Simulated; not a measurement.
**Li2Si with Na on a Li site: spectral function in the small cell's zone**

Wanted: the spectral function A(k,E) of Li2Si with Na on a Li site along the parent's path.

Calculated with an electronic-structure code; DFT, PBEsol, plane-wave PAW, default files, scalar-relativistic.

Most raw output is cut from this account.

### Step 1. The host crystal

The structure is trigonal, space group R-3m (No. 166). The conventional cell has a = 4.342 Å, b = 4.342 Å, c = 18.397 Å, α = 90.00°, β = 90.00°, γ = 120.00°. Si has 1 Si at 2.26 Å and 10 Li at 2.59 to 2.98 Å nearest. Nearest to Li lie 4 Si at 2.64 to 2.79 Å and 4 Li at 2.83 to 2.88 Å. Nearest to Li lie 6 Si at 2.59 to 2.98 Å and 4 Li at 2.68 to 2.83 Å. Farther neighbours are not listed.

As a file:

```cif
data_structure
_symmetry_space_group_name_H-M 'R-3m:H'
_symmetry_Int_Tables_number 166
_cell_length_a 4.3419
_cell_length_b 4.3419
_cell_length_c 18.3973
_cell_angle_alpha 90.000
_cell_angle_beta 90.000
_cell_angle_gamma 120.000
_cell_volume 300.37
loop_
_atom_site_label
_atom_site_type_symbol
_atom_site_symmetry_multiplicity
_atom_site_Wyckoff_symbol
_atom_site_fract_x
_atom_site_fract_y
_atom_site_fract_z
_atom_site_occupancy
Si1 Si 6 c 0.00000 0.00000 0.93853 1
Li1 Li 6 c 0.33333 0.66667 0.87171 1
Li2 Li 6 c 0.66667 0.33333 0.97433 1
```

### Step 2. The host crystal

The perfect host is the reference for the supercell.

input.yaml

```yaml
crystal:
  lattice:
    - [2.1709694936, 1.2534098215, 6.1324290037]
    - [-2.1709694936, 1.2534098215, 6.1324290037]
    - [0.0, -2.5068196431, 6.1324290037]
  atoms:
    - { symbol: Si, position: [0.93853336, 0.93853336, 0.93853336] }
    - { symbol: Si, position: [0.06146664, 0.06146664, 0.06146664] }
    - { symbol: Li, position: [0.20504755, 0.20504755, 0.20504755] }
    - { symbol: Li, position: [0.79495245, 0.79495245, 0.79495245] }
    - { symbol: Li, position: [0.64099866, 0.64099866, 0.64099866] }
    - { symbol: Li, position: [0.35900134, 0.35900134, 0.35900134] }
kpoints:
  mp_grid: { grid: [6, 6, 6] }
scf:
  occupations: { method: fermi_dirac, width: 0.05 }
  n_extra_bands: 4
hamiltonian:
  xc: pbesol
  pseudopotentials: { kind: paw }
output:
  forces: true
  stress: true
```

Launch:

```bash
$ dft run input.yaml --threads 2 --pin off --max-ram 6144MiB --backend cpu --events-out ev --progress --plain --runs-dir out
```

Wall time 1.3 s (2 threads of Arm Neoverse V2, shared host); peak memory 0.34 GiB; 2.4 s of CPU time.

Numbers from this step:

| Property | Result |
| --- | --- |
| free energy | -2056.3121 eV |
| energy at zero smearing | -2056.3092 eV |
| smearing term TS | 0.005860 eV |
| Fermi energy | 3.564 eV |
| symmetry operations | 12 |
| pressure | -0.4547 GPa |

Forces of up to 0.14 eV/Å remain, so this geometry is not at rest at this level.

### Step 3. Relaxation

System of this step: NaLi15Si8. The cell holds 24 atoms: 8 Si, 15 Li and 1 Na. Its edges and angles: a = 7.921 Å, b = 7.921 Å, c = 7.921 Å, α = 113.5°, β = 66.5°, γ = 113.5°. It derives from Li2Si. How the cell was made: dopant; site: Li; dopant: Na. Nearest the centre at fractional (0.705, 0.295, 0.205): Na14 at 0.00 Å, Si2 at 2.64 Å, Si7 at 2.79 Å, Si8 at 2.79 Å, Si5 at 2.79 Å, Li18 at 2.83 Å, Li9 at 2.88 Å, Li11 at 2.88 Å.

Atoms near a foreign or missing neighbour move off the ideal sites, so they are relaxed first.

input.yaml

```yaml
crystal:
  lattice:
    - [0.0, -5.0136392861, -6.1324290037]
    - [-4.3419389872, -2.5068196431, 6.1324290037]
    - [-4.3419389872, 2.5068196431, -6.1324290037]
  atoms:
    - { symbol: Si, position: [0.56146664, 0.93853336, 0.56146664] }
    - { symbol: Si, position: [0.56146664, 0.43853336, 0.06146664] }
    - { symbol: Si, position: [0.06146664, 0.43853336, 0.56146664] }
    - { symbol: Si, position: [0.06146664, 0.93853336, 0.06146664] }
    - { symbol: Si, position: [0.43853336, 0.06146664, 0.43853336] }
    - { symbol: Si, position: [0.43853336, 0.56146664, 0.93853336] }
    - { symbol: Si, position: [0.93853336, 0.56146664, 0.43853336] }
    - { symbol: Si, position: [0.93853336, 0.06146664, 0.93853336] }
    - { symbol: Li, position: [0.29495245, 0.20504755, 0.29495245] }
    - { symbol: Li, position: [0.29495245, 0.70504755, 0.79495245] }
    - { symbol: Li, position: [0.79495245, 0.70504755, 0.29495245] }
    - { symbol: Li, position: [0.79495245, 0.20504755, 0.79495245] }
    - { symbol: Li, position: [0.70504755, 0.79495245, 0.70504755] }
    - { symbol: Na, position: [0.70504755, 0.29495245, 0.20504755] }
    - { symbol: Li, position: [0.20504755, 0.29495245, 0.70504755] }
    - { symbol: Li, position: [0.20504755, 0.79495245, 0.20504755] }
    - { symbol: Li, position: [0.85900134, 0.64099866, 0.85900134] }
    - { symbol: Li, position: [0.85900134, 0.14099866, 0.35900134] }
    - { symbol: Li, position: [0.35900134, 0.14099866, 0.85900134] }
    - { symbol: Li, position: [0.35900134, 0.64099866, 0.35900134] }
    - { symbol: Li, position: [0.14099866, 0.35900134, 0.14099866] }
    - { symbol: Li, position: [0.14099866, 0.85900134, 0.64099866] }
    - { symbol: Li, position: [0.64099866, 0.85900134, 0.14099866] }
    - { symbol: Li, position: [0.64099866, 0.35900134, 0.64099866] }
kpoints:
  mp_grid: { grid: [4, 4, 4] }
scf:
  occupations: { method: fermi_dirac, width: 0.05 }
  n_extra_bands: 25
hamiltonian:
  xc: pbesol
  pseudopotentials: { kind: paw }
output:
  forces: true
relax:
  f_tol: 0.04
  max_steps: 40
```

Run time: 43 s. Hardware: 2 threads; peak memory 0.78 GiB; 85 s of CPU time.

Relaxation path:

```csv
step,energy less that of the first step (eV),largest force component (eV/Å)
1,0.0000,0.6182
2,-0.1377,0.1822
3,-0.1694,0.0430
4,-0.1743,0.0425
5,-0.1751,0.0066
```

Forces are held to the 6 operations that the run works with; a distortion that breaks them can't arise in this run.

The atoms that moved most (Å):

```csv
atom,dx,dy,dz,length
Li22,0.000,0.000,-0.232,0.232
Si7,-0.109,-0.063,-0.006,0.126
Si5,0.000,0.126,-0.006,0.126
Si8,0.109,-0.063,-0.006,0.126
Li18,0.000,0.000,-0.108,0.108
Si2,0.000,0.000,0.107,0.107
Si6,0.000,0.000,0.095,0.095
Li19,0.002,0.001,0.072,0.072
```

Numbers from this step:

* free energy: -9497.4996 eV
* energy at zero smearing: -9497.4780 eV
* smearing term TS: 0.04324 eV
* Fermi energy: 3.789 eV
* symmetry operations: 6

The relaxation ends 7.3 meV an atom lower, with a largest force component of 0.0066 eV/Å.

### Step 4. Unfolding onto the small cell

The supercell folds the bands of 4 small cells together. Projecting each state on the small cell's wave vectors undoes that and gives the initial-state part of what angle-resolved photoemission maps, without matrix elements.

input.yaml

```yaml
crystal:
  lattice:
    - [0.0, -5.0136392861, -6.1324290037]
    - [-4.3419389872, -2.5068196431, 6.1324290037]
    - [-4.3419389872, 2.5068196431, -6.1324290037]
  atoms:
    - { symbol: Si, position: [0.559708882, 0.9365981525, 0.5634018475] }
    - { symbol: Si, position: [0.5556347705, 0.4443652295, 0.0556347705] }
    - { symbol: Si, position: [0.0634018475, 0.440291118, 0.5634018475] }
    - { symbol: Si, position: [0.0634018475, 0.9365981525, 0.059708882] }
    - { symbol: Si, position: [0.4221399722, 0.0527998405, 0.4472001595] }
    - { symbol: Si, position: [0.4333798081, 0.5666201919, 0.9333798081] }
    - { symbol: Si, position: [0.9472001595, 0.5778600278, 0.4472001595] }
    - { symbol: Si, position: [0.9472001595, 0.0527998405, 0.9221399722] }
    - { symbol: Li, position: [0.2888252636, 0.2048442936, 0.2951557064] }
    - { symbol: Li, position: [0.2955972462, 0.7044027538, 0.7955972462] }
    - { symbol: Li, position: [0.7951557064, 0.7111747364, 0.2951557064] }
    - { symbol: Li, position: [0.7951557064, 0.2048442936, 0.7888252636] }
    - { symbol: Li, position: [0.7055672834, 0.7957566862, 0.7042433138] }
    - { symbol: Na, position: [0.7056416102, 0.2943583898, 0.2056416102] }
    - { symbol: Li, position: [0.2042433138, 0.2944327166, 0.7042433138] }
    - { symbol: Li, position: [0.2042433138, 0.7957566862, 0.2055672834] }
    - { symbol: Li, position: [0.8554205157, 0.6450892257, 0.8549107743] }
    - { symbol: Li, position: [0.8648958438, 0.1351041562, 0.3648958438] }
    - { symbol: Li, position: [0.3549107743, 0.1445794843, 0.8549107743] }
    - { symbol: Li, position: [0.3549107743, 0.6450892257, 0.3554205157] }
    - { symbol: Li, position: [0.1434020647, 0.3568139263, 0.1431860737] }
    - { symbol: Li, position: [0.1535909893, 0.8464090107, 0.6535909893] }
    - { symbol: Li, position: [0.6431860737, 0.8565979353, 0.1431860737] }
    - { symbol: Li, position: [0.6431860737, 0.3568139263, 0.6434020647] }
kpoints:
  mp_grid: { grid: [4, 4, 4] }
scf:
  occupations: { method: fermi_dirac, width: 0.05 }
  n_extra_bands: 25
hamiltonian:
  xc: pbesol
  pseudopotentials: { kind: paw }
output:
  forces: true
  stress: true
  dos:
    projected:
      site_lists:
        Si: [0, 1, 2, 3, 4, 5, 6, 7]
        Li: [8, 9, 10, 11, 12, 14, 15, 16, 17, 18, 19, 20, 21, 22, 23]
        Na: [13]
    de: 0.05
    e_range: [-30, 12]
    method: { smearing: { sigma: 0.1, scheme: gaussian } }
  eigenstates:
    kpoints:
      - [0.0, 0.0, 0.0]
      - [-0.08333333, 0.08333333, -0.08333333]
      - [-0.16666667, 0.16666667, -0.16666667]
      - [-0.25, 0.25, -0.25]
      - [-0.33333333, 0.33333333, -0.33333333]
      - [-0.41666667, 0.41666667, -0.41666667]
      # [... 34 more points ...]
      - [-0.152742, -0.152742, 0.0]
      - [-0.076371, -0.076371, 0.0]
    e_range: [-9.0, 4.0]
    unfold: { supercell_matrix: [[-1, -1, 1], [-1, 1, 1], [-1, 1, -1]] }
```

Wall time 87 s (2 threads); peak memory 1.1 GiB.

This step gave:

| Quantity | Value |
| --- | --- |
| pressure | 0.4550 GPa |
| zero of energy | Fermi level |
| share of occupied states in no projected shell | 0.0272 of the occupied states in the window |
| DOS at the Fermi level | 5.305 states/eV/cell |

A(k,E), total over k along the path and E. Zero: Fermi level.

Values in eV⁻¹, 12 rows by 16 columns, each cell a mean:
```
1.4 0.9 1.5 1.7 1.6 1.0 0.5 0.9 0.8 1.1 1.6 1.7 1.8 1.6 1.2 0.8
2.8 3.9 2.8 0.7 0.7 0.8 0.8 1.0 1.4 1.1 1.7 0.8 0.1 0.1 0.7 1.6
1.2 0.7 1.2 1.8 0.8 0.1 0.1 0.4 0.5 0.9 1.6 1.3 0.2 0.1 0.1 0.8
0.2 0.2 0.2 0.6 0.6 0.8 0.2 0.7 0.8 0.8 0.1 0.5 1.0 0.1 0.6 0.3
1.7 1.8 1.9 0.8 0.9 0.6 1.4 1.1 0.9 0.9 1.7 1.3 0.8 1.6 1.1 0.9
0.1 0.7 0.9 1.8 1.4 1.5 1.2 1.6 1.6 1.0 0.2 0.6 1.5 1.0 1.1 1.3
0.8 0.3 0.0 0.3 1.2 1.7 1.4 0.4 0.6 1.0 0.8 0.8 1.2 1.5 1.7 0.9
0.1 0.0 0.0 0.0 0.1 0.2 0.4 0.9 0.6 0.1 0.2 0.1 0.1 0.4 0.2 0.6
0.1 0.0 0.0 0.0 0.2 0.8 0.9 0.9 0.8 0.3 0.1 0.1 0.7 0.9 0.8 0.7
0.9 0.7 0.6 0.8 0.8 0.2 0.1 0.1 0.1 0.6 0.8 0.8 0.3 0.1 0.1 0.3
0.0 0.2 0.3 0.1 0.0 0.0 0.0 0.0 0.0 0.0 0.0 0.0 0.0 0.0 0.0 0.0
0.0 0.0 0.0 0.0 0.2 0.5 0.5 0.3 0.1 0.0 0.0 0.0 0.1 0.4 0.5 0.3
```
Columns: k along the path (Å⁻¹) from 0 to 4.26 (not evenly spaced); rows upwards: E (eV) from -8.7 to 3.7.

Peaks of A(k,E) at the labelled points: for each region the eleven nearest the zero at most, each over 6 % of that point's highest, less those above the energy where the solved bands run out; weight and spread sum the levels within three half widths or 0.3 eV, so near peaks share levels. Peaks of the spectral function, the first 40 of 66 rows:

```csv
point,weight on,E (eV),A (1/eV),weight near the peak,rms spread of levels (eV)
Γ,total,-5.98,3.856,0.972,0
Γ,total,-3.4,3.635,0.998,0.072
Γ,total,-0.74,7.662,1.944,0
Γ,total,1.56,7.35,1.957,0.062
Γ,total,2.42,3.95,2.938,0.124
Γ,total,2.64,8.192,2.938,0.124
Γ,total,3.62,3.942,1.044,0.052
T,total,-6.66,3.905,0.983,0
T,total,-1.62,3.563,0.868,0.006
T,total,-1.24,1.091,0.144,0.008
T,total,-0.88,7.852,1.952,0
T,total,0.88,3.699,0.911,0
T,total,2.1,7.913,1.958,0.031
T,total,2.68,11.72,2.943,0.005
H_2,total,-5.38,3.858,0.975,0
H_2,total,-3.36,4.652,1.961,0.085
H_2,total,-3.2,4.681,1.982,0.09
H_2,total,-1.88,3.653,1.17,0.1
H_2,total,-1.52,3.628,0.996,0.056
H_2,total,-0.3,3.631,0.978,0.054
H_2,total,2.54,3.648,0.965,0.043
H_2,total,3,0.697,0.199,0.146
H_2,total,3.46,3.328,0.855,0.024
H_0,total,-5.38,3.858,0.975,0
H_0,total,-3.36,4.652,1.961,0.085
H_0,total,-3.2,4.681,1.982,0.09
H_0,total,-1.88,3.653,1.17,0.1
H_0,total,-1.52,3.628,0.996,0.056
H_0,total,-0.3,3.631,0.978,0.054
H_0,total,2.54,3.648,0.965,0.043
H_0,total,3,0.697,0.199,0.146
H_0,total,3.46,3.328,0.855,0.024
L,total,-5.36,3.919,0.994,0.006
L,total,-3.84,3.882,0.994,0.014
L,total,-2.36,3.388,0.993,0.045
L,total,-1.92,4.115,1.041,0.061
L,total,-1.28,3.656,0.952,0.02
L,total,0.32,3.077,0.983,0.054
L,total,0.88,0.282,0.03,0
L,total,1.52,3.25,0.965,0.041
```

The DOS has structure finer than the step of the table below, so its rows give means over 2 eV, whole bins alone (the curve runs from -25.7 to 4.88 eV). Peaks (eV: height): total -23.9: 30.6, -8.8: 20.0, -2.1: 19.2, 4.6: 16.3; Si 3p -3.5: 7.86, -2.1: 15.8, -1.5: 10.2, 0.8: 5.92; Si 3s -8.8: 15.2, -5.4: 8.02; Li 2s 2.5: 4.42, 3.0: 5.74, 3.5: 3.15, 4.6: 4.31; Li 2p* 3.1: 6.84, 4.5: 9.77.

* holds the states left over by the projection beside any projected weight of its own, shared among the starred shells. The DOS by E, zero at the Fermi level; means over each step; 7 of 8 lines; values in states/eV/cell:

```csv
E (eV),total,Si 3p,Si 3s,Li 2s,Li 2p*,Na 3s,Na 3p*
-24,3.00,0.00588,9.8e-4,0.00312,0,3.6e-6,0
-22,0,0,0,0,0,0,0
-20,0,0,0,0,0,0,0
-18,0,0,0,0,0,0,0
-16,0,0,0,0,0,0,0
-14,0,0,0,0,0,0,0
-12,0,0,0,0,0,0,0
-10,1.46,0.147,0.849,0.452,0.00341,0.0135,5.4e-4
-8,2.54,0.296,1.88,0.335,0.00918,0.0150,0.00105
-6,4.00,0.801,2.56,0.531,0.0422,0.0606,0.00441
-4,3.24,2.34,0.0585,0.764,0.0391,0.0326,0.00363
-2,10.4,8.58,0.388,0.929,0.404,0.0755,0.0303
0,4.81,3.92,0.0886,0.236,0.493,0.0374,0.0340
2,7.73,2.35,0.817,2.17,2.14,0.119,0.143
```

This run's widths, added to any smearing of the DOS itself: Gaussian 0.1 eV, Lorentzian 0.05 eV plus 0.05 an eV of depth. The intensity by binding energy, zero at the Fermi level; values in % of the maximum within 13 eV:

```csv
binding energy (eV),21.2 eV,40.8 eV,1253.6 eV,1486.7 eV,8047.8 eV
-1,0.762,0.801,0.480,0.442,0.282
0,13.8,14.1,6.29,5.46,1.84
1,46.6,47.9,21.4,18.6,6.54
2,89.1,91.4,43.8,38.9,17.2
3,53.8,43.9,17.3,15.2,5.91
4,14.5,11.5,5.50,5.06,3.12
5,12.4,17.5,20.3,20.2,19.7
6,39.6,45.7,49.8,49.6,48.7
7,5.49,6.10,6.44,6.40,6.24
8,7.51,9.30,10.7,10.7,10.6
9,69.2,80.5,91.6,91.6,91.5
10,6.60,7.22,7.80,7.78,7.69
11,1.74,2.07,2.21,2.19,2.11
12,-,1.09,1.12,1.10,1.01
13,-,0.747,0.729,0.701,0.602
14,-,0.604,0.555,0.523,0.408
15,-,0.552,0.478,0.439,0.300
16,-,0.560,0.456,0.408,0.236
17,-,0.623,0.481,0.419,0.196
18,-,0.757,0.559,0.475,0.175
19,-,1.01,0.720,0.599,0.168
20,-,1.49,1.04,0.853,0.183
21,-,2.56,1.76,1.42,0.239
22,-,5.52,3.75,3.02,0.419
23,-,18.3,12.4,9.91,1.23
24,-,54.1,36.6,29.3,3.54
25,-,14.1,9.56,7.67,0.954
```

Maxima picked by a test of local sharpness, so broad peaks and shoulders can be missing; peaks within 0.45 eV of a curve's cut are left out. Valence peaks, by row:

```csv
photon energy (eV),binding energy (eV),height (% of the maximum within 13 eV),main shell,its share (%)
21.2,8.95,70.91,Si 3s,47.01
21.2,5.55,55.17,Si 3s,55.7
21.2,3.5,72.2,Li 2s,60.42
21.2,2.1,100,Si 3p,61.17
21.2,1.45,65.42,Si 3p,66.81
21.2,0.2,23.54,Si 3p,67.79
40.8,23.9,55.42,Na 2p,99.76
40.8,8.9,85.91,Si 3s,79.33
40.8,5.5,78.2,Si 3s,79.65
40.8,3.5,53.49,Si 3p,63.22
40.8,2.1,100,Si 3p,77.83
40.8,1.45,67.63,Si 3p,82.22
40.8,0.2,23.83,Si 3p,85.21
1254,23.9,37.46,Na 2p,99.76
1254,8.9,100,Si 3s,96.93
1254,5.5,93.25,Si 3s,94.99
1254,3.45,19.24,Si 3p,74.82
1254,2.1,47.06,Si 3p,70.19
1254,1.45,31.05,Si 3p,76
1254,0.15,10.31,Si 3p,83.52
1487,23.9,30.01,Na 2p,99.71
1487,8.9,100,Si 3s,97.39
1487,5.5,92.95,Si 3s,95.75
1487,3.45,16.82,Si 3p,71.74
1487,2.1,41.68,Si 3p,66.4
1487,1.45,27.21,Si 3p,72.68
1487,0.15,8.904,Si 3p,81.06
8048,8.9,100,Si 3s,99.41
8048,5.5,91.65,Si 3s,99.12
8048,3.3,6.316,Si 3s,65.24
8048,2.1,18.21,Si 3s,73.56
8048,1.45,10.46,Si 3s,67.8
```

(Continued in part 2 of 2.)

[Logs are printed without paths, hosts, clocks, repeated set-up lines and the standing remarks that a program may print on its own settings, such as how far it seeks lower states.]

[Hosts, paths, dates, database ids (printed as entryN), source tags and the programs' standing remarks are cut or masked in the printed files.]

[Maps of the electrostatic potential energy from the program leave out the sawtooth potential of an applied field or a dipole correction, so their vacuum need not be flat; work functions include it.]
